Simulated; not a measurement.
# Bands by layer and vacuum level of monolayer T-CdBr2, part 2 of 2

Aim: the bands that angle-resolved photoemission would see on monolayer T-CdBr2, and the vacuum level.

DFT, PBEsol, plane-wave PAW, default files, scalar-relativistic (the session's first sound run).

So far, gap on the k-mesh (eV): step 2 (relaxing the atoms) 3.31.

## Step 3: Layer-resolved bands, DOS and potential (continued)

The intensity has structure finer than the step of the table below, so its rows give means over 1 eV, whole bins alone (the curve runs from -15.5 to 1.45 eV). Peaks (eV: height): Br K-beta valence -0.9: 100.0; Br K-beta valence, E along x -1.1: 98.0; Br K-beta valence, E along y -1.1: 98.0; Br K-beta valence, E along z -0.7: 106; Br L3-N1 -13.3: 99.6.

Shapes are the site's partial DOS without matrix elements, which overweights lines from ligand s bands. Intensity against emission energy less the core level's binding energy, zero at the valence-band maximum; means over each step; values in % of the unpolarised maximum:

```
emission energy less the core level's binding energy (eV)  Br K-beta valence  Br K-beta valence, E along x  Br K-beta valence, E along y  Br K-beta valence, E along z  Br L3-N1
                                                      -14               1.67                          1.61                          1.61                          1.79      46.6
                                                      -13               1.99                          1.92                          1.92                          2.12      83.1
                                                      -12               2.30                          2.28                          2.28                          2.35      24.3
                                                      -11               2.79                          2.81                          2.81                          2.76      7.28
                                                      -10               3.57                          3.62                          3.62                          3.46      3.45
                                                       -9               4.83                          4.95                          4.95                          4.61      2.08
                                                       -8               7.11                          7.34                          7.34                          6.63      1.59
                                                       -7               10.7                          11.1                          11.1                          9.92      2.11
                                                       -6               14.2                          14.6                          14.6                          13.3      1.80
                                                       -5               20.7                          21.4                          21.4                          19.3      1.02
                                                       -4               36.3                          37.6                          37.6                          33.9      1.54
                                                       -3               59.7                          61.3                          61.3                          56.5      2.34
                                                       -2               83.8                          85.5                          85.5                          80.5      1.06
                                                       -1               98.3                          96.6                          96.6                           102     0.580
                                                        0               82.1                          78.0                          78.0                          90.4     0.367
```

Sums over each group's atoms; left-over states aren't shared out by site. Site centres, by row:

```
  group  element  shell  occupied states  centre of occupied part (eV)  centre up to the window's top (eV)
layer 1       Br     4s            1.961                        -12.86                              -12.54
layer 1       Br     4p            5.554                        -1.431                              -1.012
layer 2       Cd     5s           0.7629                        -5.331                              0.4594
layer 2       Cd     4d            9.992                        -6.481                              -6.478
layer 3       Br     4s            1.961                        -12.86                              -12.54
layer 3       Br     4p            5.554                        -1.431                              -1.012
```

Shapes are the site's partial DOS without matrix elements, which overweights lines from ligand s bands. Emission peaks, by row:

```
                        line  energy (eV)  height (%)
           Br K-beta valence      -0.8763         100
Br K-beta valence, E along x       -1.026       97.99
Br K-beta valence, E along y       -1.026       97.99
Br K-beta valence, E along z      -0.6764       105.9
                    Br L3-N1       -13.23         100
```

The spectra weight each projected shell by its atomic cross section (Dirac–Hartree–Slater) and angular factor, for linear light with the analyser at 30° from the polarisation. Broadening, on top of any smearing of the DOS itself: a Gaussian of 0.45 eV and a Lorentzian of 0.05 eV plus 0 times the binding energy (full widths), Fermi edge at 20 K. Each atom is damped by exp[−depth/(λ cos θ)], θ = 30° from the normal, λ from the universal curve. Curves are cut 10 eV under the photon energy, above any shell that the free atom's threshold puts out of reach, or at the lower edge of the window: 15.5 eV at 60 eV, 15.5 eV at 1486.7 eV, 15.5 eV at 5414.7 eV and 15.5 eV at 5950 eV. A star in tables and legends marks shells that hold the states left over by the projection (0.8 % of the filled ones), a stand-in for orbitals that the files don't project on. Dipole terms alone, which is rough above 3 keV; no background, satellites or final-state effects.

Share of each shell in the spectrum's area (%), by photon energy:

```
shell  60 eV  1486.7 eV  5414.7 eV  5950 eV
Br 4s    2.5       14.3       37.7     40.2
Br 4p    2.2       25.1       28.4     28.0
Cd 5s    0.1        0.8        2.4      2.6
Cd 4d   95.2       59.7       31.4     29.1
```

Regions along c: top from 10.2 to 14.6 Å, middle from 8.3 to 9.8 Å.

States with weight above 0.08 nearest the zero at K of the zone, within the window kept, -3.5 to 6.3 eV (levels that the program groups as degenerate share a row):

```
E (eV)  weight, total  weight, top  weight, middle
 -3.44           1.00         0.24            0.31
 -2.18           2.00         0.56            0.55
 -1.81           1.00         0.36            0.08
 -0.34           2.00         0.62            0.42
  4.53           1.00         0.24            0.39
```

States with weight above 0.08 nearest the zero at Γ of the zone, within the window kept, -3.5 to 6.3 eV (levels that the program groups as degenerate share a row):

```
E (eV)  weight, total  weight, top  weight, middle
 -2.96           1.00         0.23            0.40
 -0.63           1.00         0.29            0.22
 -0.44           2.00         0.72            0.19
  0.00           2.00         0.70            0.28
  3.31           1.00         0.23            0.31
  5.24           1.00         0.30            0.18
```

States with weight above 0.08 nearest the zero at M of the zone, within the window kept, -3.5 to 6.3 eV (levels that the program groups as degenerate share a row):

```
E (eV)  weight, total  weight, top  weight, middle
 -3.52           1.00         0.24            0.33
 -2.73           1.00         0.30            0.21
 -1.40           1.00         0.32            0.17
 -1.31           1.00         0.30            0.23
 -0.22           1.00         0.28            0.26
 -0.09           1.00         0.37            0.11
  3.85           1.00         0.23            0.38
  6.13           1.00         0.26            0.28
```

The largest force component on a free atom is 0.020 eV/Å, so the atoms are at rest for these settings too.

## Step 4: With spin–orbit coupling

This step: DFT, PBEsol, plane-wave PAW, default files, with spin-orbit coupling.

Spin–orbit coupling splits and shifts levels of heavy atoms, so the bands are solved again with spinors.

Contents of input.yaml:

```yaml
crystal:
  lattice:
    - [4.01849903, 0.0, 0.0]
    - [-2.009249515, 3.480122245, 0.0]
    - [0.0, 0.0, 18.1276609276]
  atoms:
    - { symbol: Br, position: [0.0, 0.0, 0.5841349859] }
    - { symbol: Cd, position: [0.3333333333, 0.6666666667, 0.5] }
    - { symbol: Br, position: [0.6666666667, 0.3333333333, 0.4158650141] }
kpoints:
  mp_grid: { grid: [6, 6, 1] }
  band_path:
    path:
      - [0.3333333333333, 0.3333333333333, 0.0]
      - [0.0, 0.0, 0.0]
      - [0.5, 0.0, 0.0]
      - [0.3333333333333, 0.3333333333333, 0.0]
    npoints: 20
scf:
  occupations: { method: fermi_dirac, width: 0.02 }
  n_extra_bands: 16
hamiltonian:
  xc: pbesol
  pseudopotentials: { kind: paw_fr }
output:
  forces: true
  write_potential: true
  volumetric_format: []
  fatbands: true
magnetization:
  noncollinear: true
  spin_orbit: true
```

Command:

```
$ dft run input.yaml --threads 2 --pin off --max-ram 4096MiB --backend cpu --events-out ev --progress --plain --runs-dir out
```

Wall time 2.4 min (2 threads of Arm Neoverse V1, shared host); peak memory 1.1 GiB; 4.7 min of CPU time.

This step gave:

```
free energy                                                         : -13662.9055 eV
Fermi energy                                                        : -1.673 eV
gap on the k-mesh                                                   : 3.159 eV
gap on the path                                                     : 3.159 eV
least direct gap on the path                                        : 3.159 eV
valence top on path                                                 : 0 eV
ionisation potential, upper face                                    : 7.102 eV
upper vacuum level less the lowest empty level (Kohn–Sham affinity) : 3.943 eV
ionisation potential, lower face                                    : 7.102 eV
```

Electronic bands along the path, in eV, zero at the valence-band maximum; v1 is the highest filled band, c1 the lowest empty one:

```
  point     v4     v3     v2     v1
      K  -0.54  -0.54  -0.44  -0.44
halfway  -0.55  -0.55  -0.32  -0.32
      Γ  -0.32  -0.32   0.00   0.00
halfway  -0.58  -0.58  -0.14  -0.14
      M  -0.48  -0.48  -0.14  -0.14
halfway  -0.56  -0.56  -0.31  -0.31
      K  -0.54  -0.54  -0.44  -0.44
```

The two runs compared:

```
                                                                quantity  this run  base run  difference
                                   ionisation potential, upper face (eV)    7.1022    7.2627      -0.160
upper vacuum level less the lowest empty level (Kohn–Sham affinity) (eV)    3.9429    3.9512    -0.00830
                                                  gap on the k-mesh (eV)    3.1593    3.3115      -0.152
```

One result that differs is the gap on the k-mesh, 3.16 eV against 3.31 eV.

## Step 5: Spin texture

Spinor states on a small grid round the zone centre. With an inversion centre and no moments every level is a pair of opposite spins, so no net spin is expected.

input.yaml, the sections that differ from step 4:

```yaml
kpoints:
  mp_grid: { grid: [6, 6, 1] }
  band_path:
    path:
      - [-0.0959346, -0.0351145, 0.0]
      - [-0.0719509, -0.0471063, 0.0]
      - [-0.0479673, -0.0590981, 0.0]
      - [-0.0239836, -0.07109, 0.0]
      - [0.0, -0.0830818, 0.0]
      - [0.0239836, -0.0950736, 0.0]
      # [... 73 more points ...]
      - [0.0719509, 0.0471063, 0.0]
      - [0.0959346, 0.0351145, 0.0]
    npoints: 1
# crystal, scf, hamiltonian, output, magnetization: as in step 4
```

Elapsed: 3 min, on 2 threads; peak memory 1.2 GiB; 6 min of CPU time.

The spin that the program lists for each member of a degenerate pair is arbitrary, and the pair's sum vanishes, so no texture is drawn.

## Step 6: Other settings

This step: DFT, PBEsol, plane-wave PAW, default files, scalar-relativistic; changed: scf.convergence.dr2_threshold = 1e-05.

Other settings are tried.

Contents of input.yaml:

```yaml
crystal:
  lattice:
    - [4.01849903, 0.0, 0.0]
    - [-2.009249515, 3.480122245, 0.0]
    - [0.0, 0.0, 18.1276609276]
  atoms:
    - { symbol: Br, position: [0.0, 0.0, 0.5841349859] }
    - { symbol: Cd, position: [0.3333333333, 0.6666666667, 0.5] }
    - { symbol: Br, position: [0.6666666667, 0.3333333333, 0.4158650141] }
kpoints:
  mp_grid: { grid: [6, 6, 1] }
scf:
  occupations: { method: fermi_dirac, width: 0.02 }
  n_extra_bands: 8
  convergence: { dr2_threshold: 1.0e-05 }
hamiltonian:
  xc: pbesol
  pseudopotentials: { kind: paw }
output:
  forces: true
  write_potential: true
  volumetric_format: []
  dos:
    projected: true
    de: 0.05
    e_range: [-30, 12]
    method: { smearing: { sigma: 0.12, scheme: gaussian } }
```

Run time: 2.5 s. Hardware: 2 threads; peak memory 0.43 GiB.

Residual by cycle:

cycle, log10 residual and a bar from the least value:
```
        1       -1.9 ##############################
        2       -3.0 ########################
        3       -4.0 ###################
        4       -4.8 ##############
        5       -6.3 ######
        6       -7.4
```

The setting was moved on purpose (scf.convergence.dr2_threshold = 1e-05), yet the run converged, and its energy lies within 1 meV an atom of the base run's, at the same geometry.

Side by side:

```
                    quantity   this run  sound run  difference
            free energy (eV)  -13659.56  -13659.56    -3.8e-10
energy at zero smearing (eV)  -13659.56  -13659.56    -3.8e-10
           Fermi energy (eV)    -1.7381    -1.7381      1.5e-6
      gap on the k-mesh (eV)     3.3115     3.3115      1.2e-6
```

## Step 7: Summary of results

| Quantity | Value |
| --- | --- |
| ionisation potential | 7.26 eV |
| electron affinity (Kohn–Sham) | 3.95 eV |

In words: The valence top of monolayer T-CdBr2 lies 7.26 eV below the vacuum and the lowest empty level 3.95 eV without spin–orbit coupling (7.10 and 3.94 eV with it). The gap on the path is nearly direct (the least direct gap, at Γ, is within 0.03 eV). At 1486.7 eV the valence spectrum has its highest listed peak within 13 eV at 6.6 eV (Cd 4d). The shell named is the one with most of the intensity, cross sections included, not always the one with most states there. In the main run, from 1486.7 eV towards hard X-rays the Br 4s share grows by 26 points, as its cross section falls more slowly with photon energy than those of the shells it gains on. With spin-orbit coupling on, the ionisation potential moves from 7.26 to 7.10 eV. The structure comes from a computed Materials Project entry, not from a measurement. The in-plane lattice is the parent's, not this functional's own, and band edges are sensitive to such strain. Semilocal functionals put filled localised shells such as Cd 4d too near the top of the filled states. The affinity uses the Kohn–Sham gap, which is too small, so the true affinity is lower and the true ionisation potential usually higher.

[Logs are printed without paths, hosts, clocks, repeated set-up lines and the standing remarks that a program may print on its own settings, such as how far it seeks lower states.]

[Hosts, paths, dates, database ids (printed as entryN), source tags and the programs' standing remarks are cut or masked in the printed files.]

[Maps of the electrostatic potential energy from the program leave out the sawtooth potential of an applied field or a dipole correction, so their vacuum need not be flat; work functions include it.]
